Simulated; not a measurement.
An input for the program (HfSiO4 (Hafnon)):

```yaml
crystal:
  lattice:
    - [-3.28625, 3.28625, 2.9816]
    - [3.28625, -3.28625, 2.9816]
    - [3.28625, 3.28625, -2.9816]
  atoms:
    - { symbol: Hf, position: [0.75, 0.25, 0.5] }
    - { symbol: Hf, position: [0.0, 0.0, 0.0] }
    - { symbol: Si, position: [0.25, 0.75, 0.5] }
    - { symbol: Si, position: [0.5, 0.5, 0.0] }
    - { symbol: O, position: [0.1353, 0.3198, 0.8155] }
    - { symbol: O, position: [0.0698, 0.7543, 0.6845] }
    - { symbol: O, position: [0.5043, 0.3198, 0.1845] }
    - { symbol: O, position: [0.0698, 0.3853, 0.3155] }
    - { symbol: O, position: [0.6147, 0.9302, 0.6845] }
    - { symbol: O, position: [0.6802, 0.8647, 0.1845] }
    - { symbol: O, position: [0.2457, 0.9302, 0.3155] }
    - { symbol: O, position: [0.6802, 0.4957, 0.8155] }
kpoints:
  mp_grid: { grid: [4, 4, 4] }
hamiltonian:
  xc: pbe
  pseudopotentials: { kind: paw, paw: { folder: soft_1 } }
scf:
  occupations: { method: fixed }
gw:
  n_empty_bands: 537
  ecut_chi: 150.0
  qp_bands: [v4, c4]
  qp_kpoints: band_edges
  screening: { model: contour_deformation }
```

```sh
dft run input.yaml --threads 3 --pin off --max-ram 92160MiB --backend cuda --events-out ev --progress --plain --runs-dir out --devices 1 --max-vram 13GiB
```

Estimate wall time and host memory on 1 × NVIDIA H100 80GB HBM3 (shared by 6 runs) with 3 threads of AMD EPYC 7R13 (Zen 3), shared host.

It took 64 s; on shared hardware allow 32 s to 2.1 min. Peak host memory was 2.1 GiB. The sizes that set the cost: 2513 plane waves a state, 13 irreducible k points, 591 bands summed, 537 plane waves in the screening and 10 SCF cycles.

The screening grows as filled bands × empty bands × pairs of k points, times the square of the screening basis for the matrix.

[Paths, hosts, dates, memory and timing lines, banners, echoed tables and standing remarks are left out of the program output.]

[Logs are printed without paths, hosts, clocks, repeated set-up lines and the standing remarks that a program may print on its own settings, such as how far it seeks lower states.]

[Runs of the session that timed out or met a known fault of the program may be left out.]

[Cells called generated may have been cut or substituted from an entry of the Crystallography Open Database or the Materials Project.]

[Hosts, paths, dates, database ids (printed as entryN), source tags and the programs' standing remarks are cut or masked in the printed files.]
